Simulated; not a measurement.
# Ta (Im-3m) as a conductor: channels at the Fermi level, part 2 of 2

Aim: how many channels does Ta (Im-3m) offer at the Fermi level, and how does that depend on direction?

unnamed code; unnamed-code plane-wave DFT, PBE, JTH PAW files; ballistic transport by layer matching (Landauer), zero bias.

So far, lead conductance per cell (G₀): step 3 (current along the normal of (100)) 2.51.

### 4. Current along the normal of (110)

The cell is set up so that its first two vectors span the (110) plane. A perfect crystal passes every channel, so the count of right-moving states at the Fermi level is the result.

This run holds the same structure in another cell (a 3.303 → 2.860 Å, b 3.303 → 2.860 Å, c 3.303 → 4.671 Å, γ 90.0 → 109.5°).

Contents of input.yaml:

```yaml
crystal:
  lattice:
    - [2.8601008575, 0.0, 0.0]
    - [-0.9533669525, 2.6965289483, 0.0]
    - [0.0, 0.0, 4.6705251426]
  atoms:
    - { symbol: Ta, position: [0.0, 0.0, 0.0] }
    - { symbol: Ta, position: [0.5, 0.5, 0.5] }
hamiltonian:
  xc: pbe
  pseudopotentials: { kind: paw, source: jth }
scf:
  occupations: { method: fermi_dirac, width: 0.1 }
kpoints:
  mp_grid: { grid: [15, 15, 9] }
output:
  transmission:
    leads: [[0, 0]]
    kmesh: [30, 30]
    e_range: [-0.27, 0.27]
    de: 0.036
```

Launch:

```console
> dft run input.yaml --threads 2 --pin off --max-ram 4096MiB --backend cpu --events-out ev --progress --plain --runs-dir out
```

Numbers of over 12 decimals in the logs are rounded to 6 here.

The log of the run:

```text
[...]
Crystal: 2 atoms, lattice volume = 36.021 Å³
Basis set: ecut = 1290 eV, 3783 PW (Γ)
Bands: 17, of which v1, the nominal top of the filled ones, is band 13 counted from 1 (12 counted from 0)
Symmetry: 16 space group operations
[...]
k-points: 320 of 2025
[...]
SCF iter   1: F=—  HF=-19786.396184 eV  |F-HF|=—  |Δ(HF+E_count)|=         —  Δρ=4.19e-2  dr2=7.04e-1  ethr=3.10e-3  ⟨swp⟩=5.1  Hψ=28425  notcnv=0
[...]
SCF iter   6: F=-19786.138311 eV  HF=-19786.138311 eV  |F-HF|=3.86e-10  |Δ(HF+E_count)|=   1.66e-9  Δρ=2.49e-6  dr2=1.32e-9  ethr=1.52e-10  ⟨swp⟩=1.3  Hψ=17861  notcnv=0
[...]
SCF 1 converged in 6 iterations: F = -19786.138311 eV  dr2 = 1.32e-9
[...]
transmission: 275 of 2651 steps passed
transmission: 539 of 2651 steps passed
[...]
transmission: 2651 of 2651 steps passed
SCF converged after 6 iterations
Free energy (F): -19786.138311 eV
[...]
Internal energy: -19786.050811 eV  (E = F + TS)
E sigma→0 (E₀):  -19786.094561 eV
Entropy (-TS):   -0.087500 eV (-43.750 meV/atom)
Fermi energy:    18.319030 eV
[...]
--- Band table (eV; the first three rows and the last of 320) ---
  k-point 0: bands = [... 9 lower, 13.9306, 16.7692, 19.0475, 19.0481, 19.0488, 19.8840, 22.2042, 22.3219]
  k-point 1: bands = [... 9 lower, 13.9236, 16.8232, 18.9567, 19.0224, 19.1839, 19.5424, 22.1717, 22.2603]
  k-point 2: bands = [... 9 lower, 13.8535, 16.9822, 18.7066, 18.8531, 18.9138, 19.5854, 21.8574, 22.2541]
  k-point 319: bands = [... 9 lower, 15.3755, 16.0165, 16.7858, 18.9062, 20.0046, 20.0240, 20.3262, 25.3442]
--- Transmission ---
  basis      : 213 plane waves across, 11 finite elements along
  points     : 241, standing for a mesh of 30 x 30
[...]
crystal 0  : Ta2, at the sites [0, 0], period 4.6705 Å: whole cells are its period
[...]
filled         : 20.9 meV over the level at which it is neutral
    channels       : 1.727778e0 a spin
[...]
slowest decay  : 0.0386 /Å at (-0.3667, 0.0667)
```

The job ended after 23 min (2 threads of Intel Xeon Platinum 8559C (Emerald Rapids), shared host; peak memory 1 GiB).

This step gave:

```
free energy                                : -19786.1383 eV
energy at zero smearing                    : -19786.0946 eV
cell area                                  : 7.712 Å²
ballistic conductance of the lead          : 1.74e15 S/m²
estimated errors of the lead's conductance : 0, 3.7, 1.5 % (band edges, k-mesh, distance from neutral)
lead conductance per cell                  : 1.730 G₀
```

Per spin. The open channels, zone mean, lead by energy, zero at the Fermi level:

| energy (eV) | open channels, zone mean, lead |
| --- | --- |
| -0.270 | 2.07 |
| -0.234 | 2.04 |
| -0.198 | 1.99 |
| -0.162 | 1.94 |
| -0.126 | 1.84 |
| -0.090 | 1.82 |
| -0.054 | 1.79 |
| -0.018 | 1.76 |
| 0.018 | 1.73 |
| 0.054 | 1.64 |
| 0.090 | 1.60 |
| 0.126 | 1.54 |
| 0.162 | 1.53 |
| 0.198 | 1.49 |
| 0.234 | 1.44 |
| 0.270 | 1.38 |

Open channels over k1 and k2. At -0.0180 eV from the Fermi level (the log's summary may quote the solved energy on the other side of it).

Ten even steps from '0' (0.00) to '9' (3.93), each cell a mean:
```
555555222503555555557222255555
555555222520555555577522255555
555555222550144555777722234555
444444222451000333555222222444
222222222255000001222222222222
222222226478844444444222223322
333555336665566776655532247744
530111559555677777765552277775
554410009557777777777552277555
555550005577777777777651055555
555553005677777777777750055555
555555005677777777777550005555
555566125577777777776570002555
557777225557777777755594400114
455775224555667766555664455511
222442222355556655887562233333
222222222222220000155232222222
333322222244422200035322233333
555542222577755533005522255555
555554222677555555404522255555
555555222276555555520522255555
555555222255555555553322255555
```
Columns: k1 (b1) from -0.5 to 0.467; rows upwards: k2 (b2) from -0.5 to 0.467.

K parallel (0, 0); listed up to 1.5 Å⁻¹. The Im kz of the slowest decaying states by energy, zero at the Fermi level:

| energy (eV) | decay 1 (Å⁻¹) | decay 2 (Å⁻¹) | decay 3 (Å⁻¹) | decay 4 (Å⁻¹) |
| --- | --- | --- | --- | --- |
| -0.270 | 0.105 | 0.402 | 0.797 | 1.18 |
| -0.234 | 0.0839 | 0.395 | 0.789 | 1.18 |
| -0.198 | 0.0551 | 0.388 | 0.781 | 1.18 |
| -0.162 | 0.380 | 0.772 | 1.17 | - |
| -0.126 | 0.373 | 0.764 | 1.17 | - |
| -0.090 | 0.365 | 0.755 | 1.17 | - |
| -0.054 | 0.357 | 0.746 | 1.16 | - |
| -0.018 | 0.349 | 0.737 | 1.16 | - |
| 0.018 | 0.340 | 0.728 | 1.16 | - |
| 0.054 | 0.332 | 0.718 | 1.15 | - |
| 0.090 | 0.323 | 0.709 | 1.15 | - |
| 0.126 | 0.314 | 0.699 | 1.15 | - |
| 0.162 | 0.304 | 0.688 | 1.14 | - |
| 0.198 | 0.295 | 0.678 | 1.14 | - |
| 0.234 | 0.285 | 0.667 | 1.14 | - |
| 0.270 | 0.274 | 0.655 | 1.13 | - |

The ballistic conductance of the lead is 1.7e15 S/m², 2.6 % under the 1.8e15 S/m² of the last finished run, within the error estimates, leads' steps apart, of 2.9 and 3.7 %.

### 5. Current along the normal of (111)

The cell is set up so that its first two vectors span the (111) plane. A perfect crystal passes every channel, so the count of right-moving states at the Fermi level is the result.

System of this step: Ta. It takes space group Im-3m (No. 229, cubic). Conventional cell: a = 3.303 Å, b = 3.303 Å, c = 3.303 Å, α = 90.00°, β = 90.00°, γ = 90.00°. Nearest to Ta lie 8 Ta at 2.86 Å. built on the (1 1 1) plane.

input.yaml, the sections that differ from step 4:

```yaml
crystal:
  lattice:
    - [4.6705251426, 0.0, 0.0]
    - [-2.3352625713, 4.0447934225, 0.0]
    - [0.0, 0.0, 2.8601008575]
  atoms:
    - { symbol: Ta, position: [0.0, 0.0, 0.0] }
    - { symbol: Ta, position: [0.3333333333, 0.6666666667, 0.3333333333] }
    - { symbol: Ta, position: [0.6666666667, 0.3333333333, 0.6666666667] }
kpoints:
  mp_grid: { grid: [10, 10, 14] }
output:
  transmission:
    leads: [[0, 0]]
    kmesh: [20, 20]
    e_range: [-0.27, 0.27]
    de: 0.036
# hamiltonian, scf: as in step 4
```

The log of the run:

```text
Warning: <dir> the checks of this Ta dataset prove no rule for summing its radial tables, as where they were carried onto another mesh than they were made on, and Gregory's rule is taken, under which a leading mesh point left out moves its sums only by what lay on the interval it spanned. That does not make them correct, and they differ from Quantum ESPRESSO's on this file; a re-export a fraction of a mesh step off can move them. hamiltonian.pseudopotentials.radial_quadrature: simpson_from_first_knot sums it by `pw.x`'s rule; on a PAW file no value gives `pw.x`'s numbers. What more to know: hamiltonian.pseudopotentials.radial_quadrature, in the input reference
Warning: basis.ecutrho_ratio 4 (ecutrho = 5160 eV, dense FFT grid 60×60×36): the grid does not resolve the core-correction charge of Ta (measure 0.11 e/Å^2.5); warned from 0.08. The energy and each atom's force then go with where the atoms sit on the grid: [figures from the program's tests cut] If this deck is also warned that a cutoff or its ratio is below what is recommended, mend that before anything below. First try basis.xc_grid, which is 1 on this run (the dense grid itself), where it is not refused (2, then 3). Above 1 the core-correction charge is laid on the exchange–correlation grid, and this warning is never given, whether or not the level is enough: [rest of the remark cut]
Engine: dft, x86_64-unknown-linux-gnu
Pseudopotentials: kind: paw
Pseudopotential: Ta, paw, valence charge 13, recommended cutoff 1290 eV (normal), Ta.paw
Functional definition: PBE
  parameter kappa = 0.804
  parameter beta = 0.066725
  exchange = pbe_x(kappa = kappa, mu = beta*pi^2/3)
  correlation = pbe_c(beta = beta)
Crystal: 3 atoms, lattice volume = 54.031 Å³
Basis set: ecut = 1290 eV, 5627 PW (Γ)
Bands: 24, of which v1, the nominal top of the filled ones, is band 20 counted from 1 (19 counted from 0)
Symmetry: 36 space group operations
Space group: Im-3m (ITA 229), of the structure as read, at distance tolerance 3.8e-5 Å
k-points: 160 of 1400
Non-local potential: Ta, projectors of the file, l = 0: 2, l = 1: 2, l = 2: 2
PAW form: soft (Blöchl's): semilocal exchange-correlation on the pseudo side does not see the compensation charge
PAW one-centre angular grid: Ta, 590 points (default); XC on 126 of its mesh's 976 points in the sphere
Initial density: superposition of atomic densities (chi_scale 0.1, normalization cell)
Initial wavefunctions: pseudopotential atomic-orbital guess
Functional: x = pbe(κ = 0.804, μ = 0.219515), c = pbe(β = 0.066725)
SCF iter   1: F=—  HF=-29679.597140 eV  |F-HF|=—  |Δ(HF+E_count)|=         —  Δρ=4.18e-2  dr2=1.05e0  ethr=3.10e-3  ⟨swp⟩=5.1  Hψ=17466  notcnv=0
preconditioner: auto → none  [metal: Δε(μ)=0.004 eV  Ē_g=4.571 eV  σ=0.100 eV  W_gap=0.01  n_scr=8 (ndim 8)  ℏωp=19.6 eV  f_vac=0.000  D(μ)=3.65/eV (n_scr^D=44)  sad-step TF]
SCF iter   2: F=—  HF=-29679.356839 eV  |F-HF|=—  |Δ(HF+E_count)|=   2.40e-1  Δρ=2.71e-2  dr2=4.34e-1  ethr=2.69e-3  ⟨swp⟩=2.0  Hψ=5660  notcnv=0
SCF iter   3: F=—  HF=-29679.210235 eV  |F-HF|=—  |Δ(HF+E_count)|=   1.47e-1  Δρ=1.60e-3  dr2=1.01e-3  ethr=1.11e-3  ⟨swp⟩=2.7  Hψ=7185  notcnv=0
SCF iter   4: F=—  HF=-29679.211560 eV  |F-HF|=—  |Δ(HF+E_count)|=   1.33e-3  Δρ=3.67e-4  dr2=8.75e-5  ethr=2.59e-6  ⟨swp⟩=2.0  Hψ=7060  notcnv=0
SCF iter   5: F=—  HF=-29679.211497 eV  |F-HF|=—  |Δ(HF+E_count)|=   6.32e-5  Δρ=2.68e-5  dr2=4.00e-7  ethr=2.24e-7  ⟨swp⟩=2.0  Hψ=6245  notcnv=0
SCF iter   6: F=-29679.211497 eV  HF=-29679.211497 eV  |F-HF|=2.12e-9  |Δ(HF+E_count)|=   1.16e-7  Δρ=3.10e-6  dr2=4.33e-9  ethr=2.56e-10  ⟨swp⟩=4.2  Hψ=14114  notcnv=0
SCF 1 converged in 6 iterations: F = -29679.211497 eV  dr2 = 4.33e-9
[...]
transmission: 35 of 308 steps passed
transmission: 63 of 308 steps passed
WARN: the run was ended behind the SCF: a stop after 91 completed steps of the transmission. The result of record stands; what else was asked for is given out only as far as it was finished by then, or is formed of that. The run will not end as completed
SCF converged after 6 iterations
Free energy (F): -29679.211497 eV
Harris-Foulkes:  -29679.211497 eV  (|F-HF|=2.12e-9)
Internal energy: -29679.085145 eV  (E = F + TS)
E sigma→0 (E₀):  -29679.148321 eV
Entropy (-TS):   -0.126352 eV (-42.117 meV/atom)
Fermi energy:    18.322967 eV
--- Per-component energies (eV) ---
  E_band       = -324.121220
  E_kinetic    = 490.806158
  E_local      = 71.638283  (includes V_loc(G=0)·N_el)
  E_nonlocal   = -1053.092347
  E_hartree    = 637.545071
  E_xc         = -666.755637
  E_vxc        = -327.942744  (∫ρ·V_xc dr)
  E_paw        = -25136.792688  (= ΣΔE_a)
  E_vpaw       = -780.623963  (= ΣTr[D̂ρ^β])
  E_aug_tail   = 0.000344  (compensation charges beyond the density's cutoff)
  E_ewald      = -4022.434330
  E_smearing   = -0.126352  (= −TS)
  E_closure    = -0.000000  (closes the sum)
  Σ components = -29679.211497   (vs F -29679.211497, Δ=0.00e0)
--- Band table (eV; the first three rows and the last of 160) ---
  k-point 0: bands = [... 16 lower, 17.2794, 17.2794, 17.2794, 19.0477, 19.0485, 19.0485, 22.3220, 22.3220]
  k-point 1: bands = [... 16 lower, 16.9636, 17.3884, 17.3884, 18.9704, 18.9704, 19.2228, 22.2413, 22.2413]
  k-point 2: bands = [... 16 lower, 17.0524, 17.3286, 17.3286, 18.7262, 18.7262, 19.7477, 22.0945, 22.0945]
  k-point 159: bands = [... 16 lower, 17.7216, 17.7216, 17.9782, 17.9782, 18.5010, 20.0403, 20.6014, 20.6014]
Error: SIGTERM received: cancelled by the caller after 91 completed steps of the transmission, in an analysis behind the self-consistent cycle: that cycle's result was reported, and what else the deck asks for behind it is given out only as far as it was finished by then, or is formed of that: a resume of the run directory makes the rest
```

Run time: 11 min. Hardware: 2 threads; peak memory 1.8 GiB.

The run was cut off at the time limit after its SCF cycle had converged; no result of it is taken.

The program's message: “Error: SIGTERM received: cancelled by the caller after 91 completed steps of the transmission, in an analysis behind the self-consistent cycle: that cycle's result was reported, and what else the deck …”

### 6. Figures of merit

This step: unnamed-code plane-wave DFT, PBE, JTH PAW files; ballistic transport by layer matching (Landauer), zero bias; Drude sums at 300 K from the states by energy (unnamed code).

Numbers from this step:

- neutral level: -0.01988 eV from the run's Fermi level
- DOS at the Fermi level: 1.286 states/eV a cell
- DOS at the Fermi level per atom: 1.286 states/eV an atom
- plasma energies: 8.862, 8.862, 8.862 eV
- r.m.s. Fermi speed: 648678 m/s
- resistivity × relaxation time, principal values: 6.23e-22, 6.23e-22, 6.23e-22 Ω m s
- resistivity × relaxation time: 6.23e-22 Ω m s

Conductivity over relaxation time, 300 K, Cartesian axes of the cell (S/(m s)):

```
1605009999999999934464                  -2855                   2855
                 -2855 1605009999999999934464                   2855
                  2855                   2855 1605009999999999934464
```

The density of states, thermal kernel of 300 K by energy, zero at the neutral level; read off at these points:

energy (eV), density of states, thermal kernel of 300 K (states/eV a cell) and a bar from the least value:
```
    -1.50       2.02 ########################
    -1.40       2.48 ##############################
    -1.30       2.06 ########################
    -1.20       1.64 ##################
    -1.10       1.44 ################
    -1.00       1.35 ##############
    -0.90       1.31 ##############
    -0.80       1.33 ##############
    -0.65       1.38 ###############
    -0.55       1.42 ###############
    -0.45       1.56 #################
    -0.35       1.96 #######################
    -0.30       2.05 ########################
    -0.25       1.95 #######################
    -0.15       1.65 ###################
    -0.05       1.38 ###############
     0.00       1.29 ##############
     0.05       1.21 #############
     0.15       1.09 ###########
     0.25       0.99 ##########
     0.35       0.91 ########
     0.45       0.84 #######
     0.55       0.78 #######
     0.65       0.68 #####
     0.80       0.38 #
     0.90       0.35 #
     1.00       0.33 
     1.10       0.32 
     1.20       0.31 
     1.30       0.31 
     1.40       0.30 
     1.50       0.30
```

Table of squared plasma energy, xx = yy = zz by chemical potential, zero at the neutral level:

chemical potential (eV), squared plasma energy, xx = yy = zz (eV²) and a bar from the least value:
```
    -1.50       33.1 
    -1.35       42.2 ######
    -1.20       46.5 #########
    -1.05       49.6 ###########
    -0.95       52.0 ############
    -0.80       55.5 ##############
    -0.65       57.1 ###############
    -0.50       57.9 ################
    -0.35       70.7 ########################
    -0.20       80.0 ##############################
    -0.05       79.6 ##############################
     0.00       78.5 #############################
     0.05       77.3 ############################
     0.20       72.3 #########################
     0.35       65.9 #####################
     0.50       58.2 ################
     0.65       49.4 ##########
     0.80       43.0 ######
     0.95       39.6 ####
     1.05       37.9 ###
     1.20       36.5 ##
     1.35       36.1 ##
     1.50       36.9 ##
```

The last column is rho x lambda for a spherical Fermi surface alone. Sharvin, by row:

| run | G per area (S/m²) | 0.75 / (G per area) (Ω m²) |
| --- | --- | --- |
| hkl100 | 1.78e15 | 4.20e-16 |
| hkl110 | 1.74e15 | 4.32e-16 |

### 7. Results

```yaml
sharvin_conductance_along_the_normal_of_100: 1.8e15 S/m²
sharvin_conductance_along_the_normal_of_110: 1.7e15 S/m²
dos_at_the_fermi_level_per_atom: 1.29 states/eV an atom
r_m_s_fermi_speed: 6.5e5 m/s
resistivity_x_relaxation_time: 6.2e-22 Ω m s
```

In words: Ta (Im-3m) conducts ballistically at 1.7 to 1.8×10¹⁵ S/m², above copper's free-electron value, G0 k_F²/4π = 1.14×10¹⁵ S/m² for k_F = 1.36 Å⁻¹. The mean over these directions is 1.8×10¹⁵ S/m²; for a spherical Fermi surface 3/(4 G/A) would give ρλ = 4.3×10⁻¹⁶ Ω m², and narrow wires want a small ρλ. The best direction conducts 2.7 % more than the worst; with an error estimate of up to 3.7 % on each value, that isn't resolved. This Fermi surface has several sheets, so the spherical formula is a guide alone. Not obtained: the (111) direction, whose run ended before the conductance. With the measured resistivity, 13.5 µΩ cm at 300 K (CRC Handbook of Chemistry and Physics, 84th ed., 2003, Electrical Resistivity of Pure Metals), ρτ gives a relaxation time of 4.6 fs and a mean free path near 3.0 nm. A ballistic conductance counts channels; it says nothing of how often electrons scatter. Spin-orbit coupling is left out, which matters for Ta.

[Logs are printed without paths, hosts, clocks, repeated set-up lines and the standing remarks that a program may print on its own settings, such as how far it seeks lower states.]

[Hosts, paths, dates, database ids (printed as entryN), source tags and the programs' standing remarks are cut or masked in the printed files.]
